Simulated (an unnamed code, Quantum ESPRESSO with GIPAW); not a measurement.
# NMR of W2Mg2Sr2Na2O11, a substituted supercell of Sr2MgWO6

Wanted: shieldings and quadrupolar couplings for each kind of site. The system is W2Mg2Sr2Na2O11, made from Sr2MgWO6: 2 Sr replaced by Na, one O taken out.

## Step 1: DFT relaxation

Shieldings move by ppm for hundredths of an ångström, so the atoms must first be relaxed by DFT. Cell and atoms are free.

This step: DFT, PBE, plane waves, PAW, scalar-relativistic, relaxation; PAW set soft_1 (unnamed code).

Input file input.yaml:

```yaml
crystal:
  lattice:
    - [5.576915, 0.0, 0.0]
    - [0.0, 5.576915, 0.0]
    - [0.0, 0.0, 7.978985]
  atoms:
    - { symbol: W, position: [0.99495, 0.005365, 0.500306] }
    - { symbol: W, position: [0.497412, 0.505425, 0.995021] }
    - { symbol: Mg, position: [0.007646, 0.995676, 0.001291] }
    - { symbol: Mg, position: [0.497722, 0.489966, 0.502293] }
    - { symbol: Sr, position: [0.503, 0.999839, 0.255757] }
    - { symbol: Sr, position: [0.995196, 0.500887, 0.750185] }
    - { symbol: Na, position: [0.00318, 0.503392, 0.254445] }
    - { symbol: Na, position: [0.494492, 0.993782, 0.748726] }
    - { symbol: O, position: [0.711102, 0.230503, 0.003592] }
    - { symbol: O, position: [0.224624, 0.301127, 0.996471] }
    - { symbol: O, position: [0.720707, 0.789302, 0.497913] }
    - { symbol: O, position: [0.804398, 0.274859, 0.503511] }
    - { symbol: O, position: [0.294105, 0.782272, 0.992075] }
    - { symbol: O, position: [0.275915, 0.208016, 0.502905] }
    - { symbol: O, position: [0.779894, 0.707629, 0.998663] }
    - { symbol: O, position: [0.99858, 0.994908, 0.2606] }
    - { symbol: O, position: [0.501629, 0.498264, 0.763343] }
    - { symbol: O, position: [0.998156, 0.004874, 0.743249] }
    - { symbol: O, position: [0.493398, 0.500294, 0.24454] }
  symmetry: { detect: false }
kpoints:
  mp_grid: { grid: [2, 2, 2] }
scf:
  occupations: { method: fermi_dirac, width: 0.05 }
hamiltonian:
  xc: pbe
  pseudopotentials: { kind: paw, paw: { folder: soft_1 } }
output:
  forces: true
  stress: true
relax:
  f_tol: 0.03
  max_steps: 100
  escape_saddle: false
  cell: { stress_tol: 0.3, fix: [] }
```

Run with:

```sh
$ dft run input.yaml --threads 4 --pin off --max-ram 14336MiB --backend cpu --events-out ev --progress --plain --runs-dir out
```

Numbers of over 12 decimals in the logs are rounded to 6 here.

What it wrote:

```text
Engine: dft, aarch64-unknown-linux-gnu
Pseudopotentials: kind: paw
Pseudopotential: W, paw, valence charge 14, recommended cutoff 420 eV (normal), soft_1/W.paw
Pseudopotential: Mg, paw, valence charge 10, recommended cutoff 420 eV (normal), soft_1/Mg.paw
Pseudopotential: Sr, paw, valence charge 10, recommended cutoff 420 eV (normal), soft_1/Sr.paw
Pseudopotential: Na, paw, valence charge 9, recommended cutoff 420 eV (normal), soft_1/Na.paw
Pseudopotential: O, paw, valence charge 6, recommended cutoff 420 eV (normal), soft_1/O.paw
Functional definition: PBE
  parameter kappa = 0.804
  parameter beta = 0.066725
  exchange = pbe_x(kappa = kappa, mu = beta*pi^2/3)
  correlation = pbe_c(beta = beta)
Crystal: 19 atoms, lattice volume = 248.162 Å³
Basis set: ecut = 420 eV, 4855 PW (Γ), exchange–correlation on 80×80×108 points (8 copies of the dense FFT grid, shifted against one another)
Bands: 95, of which v1, the nominal top of the filled ones, is band 76 counted from 1 (75 counted from 0)
Symmetry: 1 space group operations
k-points: 8
Non-local potential: W, projectors of the file, l = 0: 3, l = 1: 2, l = 2: 2, l = 3: 1
Non-local potential: Mg, projectors of the file, l = 0: 3, l = 1: 2, l = 2: 1
Non-local potential: Sr, projectors of the file, l = 0: 3, l = 1: 2, l = 2: 2
Non-local potential: Na, projectors of the file, l = 0: 3, l = 1: 2, l = 2: 1
Non-local potential: O, projectors of the file, l = 0: 2, l = 1: 2, l = 2: 1
PAW form: soft (Blöchl's): semilocal exchange-correlation on the pseudo side does not see the compensation charge
PAW one-centre angular grid: W, 590 points (default); XC on 64 Gauss nodes
PAW one-centre angular grid: Mg, 110 points (default); XC on 64 Gauss nodes
PAW one-centre angular grid: Sr, 110 points (default); XC on 64 Gauss nodes
PAW one-centre angular grid: Na, 110 points (default); XC on 64 Gauss nodes
PAW one-centre angular grid: O, 110 points (default); XC on 64 Gauss nodes
Initial density: superposition of atomic densities (chi_scale 0.1, normalization cell, long waves kept (reshape's long-wave potential 0.23 eV rms))
Initial wavefunctions: pseudopotential atomic-orbital guess
Functional: x = pbe(κ = 0.804, μ = 0.219515), c = pbe(β = 0.066725)
SCF iter   1: F=—  HF=-40948.779044 eV  |F-HF|=—  |Δ(HF+E_count)|=         —  Δρ=9.07e-2  dr2=3.56e1  ethr=3.10e-3  ⟨swp⟩=8.0  Hψ=3782  notcnv=0  defer=14
preconditioner: auto → Resta (q_TF=auto, 2.514 Å⁻¹)  ε∞=4.2  [insulator: Δε(μ)=1.314 eV  Ē_g=13.235 eV  σ=0.050 eV  W_gap=1.00  n_scr=58 (ndim 8)  ℏωp=23.6 eV  f_vac=0.000  D(μ)=0.00/eV (n_scr^D=0)  ε∞_Penn≈4.2]
SCF iter   2: F=—  HF=-40940.377448 eV  |F-HF|=—  |Δ(HF+E_count)|=    8.40e0  Δρ=4.42e-2  dr2=4.21e0  ethr=3.10e-3  ⟨swp⟩=3.1  Hψ=1559  notcnv=0  defer=101
SCF iter   3: F=—  HF=-40939.399581 eV  |F-HF|=—  |Δ(HF+E_count)|=   9.78e-1  Δρ=1.75e-2  dr2=8.34e-1  ethr=2.77e-3  ⟨swp⟩=2.9  Hψ=1265  notcnv=0  defer=98
SCF iter   4: F=—  HF=-40939.246217 eV  |F-HF|=—  |Δ(HF+E_count)|=   1.53e-1  Δρ=4.66e-3  dr2=6.68e-2  ethr=5.49e-4  ⟨swp⟩=2.4  Hψ=1199  notcnv=0  defer=98
SCF iter   5: F=—  HF=-40939.250713 eV  |F-HF|=—  |Δ(HF+E_count)|=   4.50e-3  Δρ=1.24e-3  dr2=4.18e-3  ethr=4.39e-5  ⟨swp⟩=2.4  Hψ=1196  notcnv=0  defer=95
SCF iter   6: F=—  HF=-40939.252227 eV  |F-HF|=—  |Δ(HF+E_count)|=   1.51e-3  Δρ=3.39e-4  dr2=2.94e-4  ethr=2.75e-6  ⟨swp⟩=2.0  Hψ=1227  notcnv=0  defer=95
SCF iter   7: F=—  HF=-40939.252314 eV  |F-HF|=—  |Δ(HF+E_count)|=   8.64e-5  Δρ=1.38e-4  dr2=7.18e-5  ethr=1.94e-7  ⟨swp⟩=2.0  Hψ=1248  notcnv=0  defer=95
SCF iter   8: F=—  HF=-40939.252265 eV  |F-HF|=—  |Δ(HF+E_count)|=   4.86e-5  Δρ=3.62e-5  dr2=4.45e-6  ethr=4.73e-8  ⟨swp⟩=2.0  Hψ=1317  notcnv=0  defer=95
SCF iter   9: F=—  HF=-40939.252266 eV  |F-HF|=—  |Δ(HF+E_count)|=   6.93e-7  Δρ=1.07e-5  dr2=3.56e-7  ethr=2.93e-9  ⟨swp⟩=2.0  Hψ=960  notcnv=0  defer=95
[...]
relax step  14: F+E_penalty+E_count = -40941.74606793 eV  Δ(F+E_penalty+E_count) = -8.108e-3 eV  max|allowed force component| = 2.266e-2 eV/Å  Δτ_max = 0.0000 Å  P = +0.060 GPa  Ω = 250.485 Å³  stress off target by 2.10e-1 GPa  SCF on the basis re-selected at this cell (its energy is not comparable with the rows above)  (5 SCF iters)
basis re-selected at this cell: Δ(F+E_penalty+E_count) = -8.108e-3 eV, ΔP = +0.068 GPa vs the last step (what re-selecting the basis moved, of the pressure what is left beyond the Pulay correction that the steps carried, after the strain that the cell walked since its last selection, with what the two solves' SCF thresholds leave and, on support functions, any second-order correction that the steps lacked; it is no m [...]
SCF converged after 5 iterations
Free energy (F): -40941.746068 eV
Harris-Foulkes:  -40941.746068 eV  (|F-HF|=1.10e-8)
Internal energy: -40941.746068 eV  (E = F + TS)
E sigma→0 (E₀):  -40941.746068 eV
Fermi energy:    8.754248 eV
--- Per-component energies (eV) ---
  E_band       = -1731.129468
  E_kinetic    = 3527.830371
  E_local      = -13379.271229  (includes V_loc(G=0)·N_el)
  E_nonlocal   = 1937.143135
  E_hartree    = 4648.576942
  E_xc         = -1805.002268
  E_vxc        = -1947.510559  (∫ρ·V_xc dr)
  E_paw        = -25512.010987  (= ΣΔE_a)
  E_vpaw       = -1166.483104  (= ΣTr[D̂ρ^β])
  E_aug_tail   = 0.008444  (compensation charges beyond the density's cutoff)
  E_ewald      = -10359.020477
  E_smearing   = -0.000000  (= −TS)
  E_closure    = 0.000000  (closes the sum)
  Σ components = -40941.746068   (vs F -40941.746068, Δ=0.00e0)
--- Forces (eV/Å), atoms counted from 1 ---
  atom   1  W     -0.02266131    -0.00319387     0.00634765
  atom   2  W      0.01154851     0.02138427    -0.00346165
  atom   3  Mg     0.00047717     0.00389551    -0.00348576
  atom   4  Mg     0.00379594    -0.00522227    -0.00306847
  atom   5  Sr     0.00101400     0.00667317    -0.00108846
  atom   6  Sr     0.00173610    -0.00040402     0.00378662
  atom   7  Na     0.00161200    -0.00328985     0.00179396
  atom   8  Na     0.00225213    -0.00199716    -0.00090109
  atom   9  O     -0.00430460    -0.00294790     0.00134478
  atom  10  O     -0.01453643    -0.00111855     0.00065500
  atom  11  O      0.00981321     0.00552185     0.00128959
  atom  12  O      0.00950468    -0.00421782    -0.00108596
  atom  13  O      0.00691324    -0.00205680     0.00047091
  atom  14  O     -0.00901715    -0.00275287    -0.00413881
  atom  15  O     -0.00040031    -0.02063979    -0.00205448
  atom  16  O      0.00552643     0.00218540    -0.00617813
  atom  17  O     -0.00740828     0.00487758     0.01024647
  atom  18  O      0.00451729     0.00948622    -0.00343454
  atom  19  O     -0.00043131    -0.00615412     0.00295688
  max |Σ_I F_I| component: 4.87e-5 eV/Å
--- Stress (GPa, compression-positive) ---
        0.136706      -0.093583       0.020975
       -0.093583       0.086224      -0.005703
        0.020975      -0.005703      -0.042853
  P = ⅓ Tr σ = 0.0600 GPa (0.600 kbar)
--- Relaxed structure (13 steps of the walk, 12 accepted, 1 SCFs on fresh bases) ---
  F+E_penalty+E_count = -40941.74606793 eV   max|allowed force component| = 2.266e-2 eV/Å   (the final SCF, on the basis selected at the relaxed cell)
  cell:  # Å, volume = 250.4853 Å³
    - [5.673116, -0.099640, 0.026145]
    - [-0.099640, 5.627818, -0.00364993]
    - [0.037406, -0.00522201, 7.848114]
  atoms:
    - { symbol: W, position: [0.974430, 0.043362, 0.498877] }
    - { symbol: W, position: [0.497012, 0.500762, 1.002589] }
    - { symbol: Mg, position: [-0.000213535, 0.990727, 0.00298401] }
    - { symbol: Mg, position: [0.525985, 0.496515, 0.501355] }
    - { symbol: Sr, position: [0.478897, 1.000462, 0.232135] }
    - { symbol: Sr, position: [1.001653, 0.500390, 0.788706] }
    - { symbol: Na, position: [-0.00326997, 0.510450, 0.217612] }
    - { symbol: Na, position: [0.470338, 1.005246, 0.763814] }
    - { symbol: O, position: [0.730164, 0.246424, 0.00545042] }
    - { symbol: O, position: [0.241797, 0.259842, 1.008436] }
    - { symbol: O, position: [0.688300, 0.851880, 0.505051] }
    - { symbol: O, position: [0.827825, 0.326838, 0.494179] }
    - { symbol: O, position: [0.269960, 0.744737, 0.996030] }
    - { symbol: O, position: [0.274716, 0.208257, 0.492964] }
    - { symbol: O, position: [0.754753, 0.729277, 0.998777] }
    - { symbol: O, position: [1.039855, 0.918660, 0.285276] }
    - { symbol: O, position: [0.492267, 0.494642, 0.756203] }
    - { symbol: O, position: [1.042776, -0.060628, 0.717009] }
    - { symbol: O, position: [0.488863, 0.518535, 0.247438] }
```

Elapsed: 37 s, on 4 threads of Arm Neoverse V2, shared host; peak memory 0.85 GiB.

The steps of the relaxation:

```
step  energy less that of the first step (eV)  largest force component (eV/Å)  pressure (GPa)  volume (Å³)
   1                                   0.0000                          3.9425           -0.75       248.16
   2                                  -1.6480                          1.4426           -0.31       248.99
   3                                  -2.1114                          1.1702            0.58       250.10
   4                                  -2.2855                          0.5704            0.95       249.13
   5                                  -2.4349                          0.2238           -0.06       249.82
   6                                  -2.4431                          0.3599            0.48       250.13
   7                                  -2.4261                          0.7500           -0.26       251.73
   8                                  -2.4697                          0.1030            0.09       250.65
   9                                  -2.4773                          0.0963           -0.05       250.74
  10                                  -2.4831                          0.1556           -0.05       250.51
  11                                  -2.4843                          0.0601           -0.03       250.59
  12                                  -2.4853                          0.0625           -0.01       250.52
  13                                  -2.4857                          0.0221           -0.01       250.49
 14*                                  -2.4938                          0.0227            0.06       250.49
```

Relaxation steps marked * repeat the geometry before them on a plane-wave basis chosen anew for their cell, so energy and pressure can jump there. Relaxation step 7 was tried and not accepted.

```
     cell as run  before  after  change
           a (Å)   5.577  5.674  +1.7 %
           b (Å)   5.577  5.629  +0.9 %
           c (Å)   7.979  7.848  -1.6 %
           α (°)   90.00  90.08  +0.1 %
           β (°)   90.00  89.46  -0.6 %
           γ (°)   90.00  92.02  +2.2 %
volume (Å³/atom)   13.06  13.18  +0.9 %
```

The atoms that moved most (Å, as changes of fractional coordinates times the final cell):

```
atom      dx      dy      dz  length
 O16   0.243  -0.433   0.195   0.534
 O18   0.259  -0.373  -0.205   0.498
 O11  -0.190   0.355   0.055   0.407
 O12   0.127   0.290  -0.073   0.325
 Sr6   0.038  -0.004   0.302   0.305
 Na7  -0.039   0.041  -0.289   0.295
 O10   0.102  -0.234   0.095   0.272
 O13  -0.133  -0.209   0.031   0.250
```

Final coordinates:

```xyz
19
Lattice="5.6731 -0.0996 0.0261 -0.0996 5.6278 -0.0036 0.0374 -0.0052 7.8481" Properties=species:S:1:pos:R:3 pbc="T T T"
W     5.5424    0.1443    3.9406
W     2.8072    2.7634    7.8796
Mg   -0.0998    5.5756    0.0198
Mg    2.9533    2.7393    3.9466
Sr    2.6258    5.5815    1.8307
Sr    5.6621    2.7122    6.2142
Na   -0.0613    2.8719    1.7059
Na    2.5967    5.6065    6.0031
O     4.1180    1.3140    0.0610
O     1.3836    1.4330    7.9197
O     3.8388    4.7230    3.9786
O     4.6823    1.7543    3.8988
O     1.4946    4.1591    7.8213
O     1.5562    1.1421    3.8753
O     4.2465    4.0238    7.8556
O     5.8184    5.0649    2.2627
O     2.7717    2.7308    5.9458
O     5.9486   -0.4488    5.6547
O     2.7310    2.8682    1.9528
```

## Step 2: Electric field gradients

Nuclei with spin above ½ feel the field gradient, which sets the width and offset of their lines. It is a ground-state property, so one SCF run gives it.

This step: DFT, PBE, plane waves, PAW, scalar-relativistic, field gradients; PAW set soft_1, on the relaxed atoms.

Input file input.yaml:

```yaml
crystal:
  lattice:
    - [5.67311582, -0.09964045, 0.02614492]
    - [-0.09964045, 5.62781781, -0.00364993]
    - [0.03740597, -0.00522201, 7.84811364]
  atoms:
    - { symbol: W, position: [0.97442962, 0.04336195, 0.49887659] }
    - { symbol: W, position: [0.49701231, 0.50076181, 1.0025891] }
[... 11 atom lines left out ...]
    - { symbol: O, position: [0.27471624, 0.20825681, 0.49296424] }
    - { symbol: O, position: [0.75475335, 0.72927726, 0.9987766] }
    - { symbol: O, position: [1.03985495, 0.91865984, 0.28527593] }
    - { symbol: O, position: [0.49226744, 0.49464239, 0.75620276] }
    - { symbol: O, position: [1.0427755, -0.0606278, 0.71700894] }
    - { symbol: O, position: [0.48886276, 0.51853544, 0.24743814] }
  symmetry: { detect: false }
kpoints:
  mp_grid: { grid: [3, 3, 3] }
scf:
  occupations: { method: fixed }
hamiltonian:
  xc: pbe
  pseudopotentials: { kind: paw, frozen_core: stored, paw: { folder: soft_1 } }
output:
  forces: true
  stress: true
  efg:
    quadrupole_moments_barn: { Mg: 0.1994, Sr: 0.305, Na: 0.104, O: -0.02558 }
  write_density: true
  write_potential: true
  elf: true
  volumetric_format: npy
```

What it wrote:

```text
[... set-up, SCF cycles and energies left out ...]
--- PAW observables at the nuclei: V_zz in 10²¹ V/m², potentials from the cell's mean, atoms counted from 1 ---
  atom   1  W  V_zz =   +35.290719   η = 0.7556   by run symmetry: not_imposed
            electrostatic potential = -14806.533073 V   contact ρ = none
  atom   2  W  V_zz =    +6.484949   η = 0.1777   by run symmetry: not_imposed
            electrostatic potential = -14806.521175 V   contact ρ = none
  atom   3  Mg V_zz =    +2.699332   η = 0.8759   by run symmetry: not_imposed   C_q = +13.0147 MHz
            electrostatic potential = -1104.539869 V   contact ρ = none
  atom   4  Mg V_zz =    -2.405741   η = 0.7450   by run symmetry: not_imposed   C_q = -11.5992 MHz
            electrostatic potential = -1104.490670 V   contact ρ = none
  atom   5  Sr V_zz =    -3.002607   η = 0.6531   by run symmetry: not_imposed   C_q = -22.1438 MHz
            electrostatic potential = -5510.218726 V   contact ρ = none
  atom   6  Sr V_zz =    +1.873232   η = 0.5630   by run symmetry: not_imposed   C_q = +13.8148 MHz
            electrostatic potential = -5509.891862 V   contact ρ = none
  atom   7  Na V_zz =    -0.471033   η = 0.6750   by run symmetry: not_imposed   C_q = -1.1845 MHz
            electrostatic potential = -981.424621 V   contact ρ = none
  atom   8  Na V_zz =    -0.360406   η = 0.3666   by run symmetry: not_imposed   C_q = -0.9063 MHz
            electrostatic potential = -981.571546 V   contact ρ = none
  atom   9  O  V_zz =    -2.317670   η = 0.8257   by run symmetry: not_imposed   C_q = +1.4335 MHz
            electrostatic potential = -624.360380 V   contact ρ = none
  atom  10  O  V_zz =    -1.959263   η = 0.8230   by run symmetry: not_imposed   C_q = +1.2118 MHz
            electrostatic potential = -624.391569 V   contact ρ = none
  atom  11  O  V_zz =    -2.209111   η = 0.3985   by run symmetry: not_imposed   C_q = +1.3664 MHz
            electrostatic potential = -624.202884 V   contact ρ = none
  atom  12  O  V_zz =    -3.980238   η = 0.8480   by run symmetry: not_imposed   C_q = +2.4619 MHz
            electrostatic potential = -623.142413 V   contact ρ = none
  atom  13  O  V_zz =    -2.448219   η = 0.5359   by run symmetry: not_imposed   C_q = +1.5143 MHz
            electrostatic potential = -624.407389 V   contact ρ = none
  atom  14  O  V_zz =    +2.199421   η = 0.6814   by run symmetry: not_imposed   C_q = -1.3604 MHz
            electrostatic potential = -624.280503 V   contact ρ = none
  atom  15  O  V_zz =    -1.993514   η = 0.5582   by run symmetry: not_imposed   C_q = +1.2330 MHz
            electrostatic potential = -624.389579 V   contact ρ = none
  atom  16  O  V_zz =    -4.551435   η = 0.8348   by run symmetry: not_imposed   C_q = +2.8152 MHz
            electrostatic potential = -623.679774 V   contact ρ = none
  atom  17  O  V_zz =    -2.142340   η = 0.5254   by run symmetry: not_imposed   C_q = +1.3251 MHz
            electrostatic potential = -624.412547 V   contact ρ = none
  atom  18  O  V_zz =    -5.268197   η = 0.7254   by run symmetry: not_imposed   C_q = +3.2585 MHz
            electrostatic potential = -623.693487 V   contact ρ = none
  atom  19  O  V_zz =    -2.006319   η = 0.5980   by run symmetry: not_imposed   C_q = +1.2410 MHz
            electrostatic potential = -624.397838 V   contact ρ = none
--- Band table (eV; the first three rows and the last of 14) ---
[...]
```

The job ended after 16 s (4 threads; peak memory 0.93 GiB; 63 s of CPU time).

The largest coupling is 22.1 MHz, on Sr5 (Sr[9]).

(Continued in part 2 of 2.)

[Banner, clock, file and message-heading lines were taken out of the pw.x and gipaw.x logs.]

[Logs are printed without paths, hosts, clocks, repeated set-up lines and the standing remarks that a program may print on its own settings, such as how far it seeks lower states.]

[Hosts, paths, dates, database ids (printed as entryN), source tags and the programs' standing remarks are cut or masked in the printed files.]

[Where a shifted k mesh is named, it is that of the shielding runs; field gradients and relaxations by the unnamed code can have run on the unshifted mesh.]

[This study's Quantum ESPRESSO runs used a patched development version (8.0dev).]
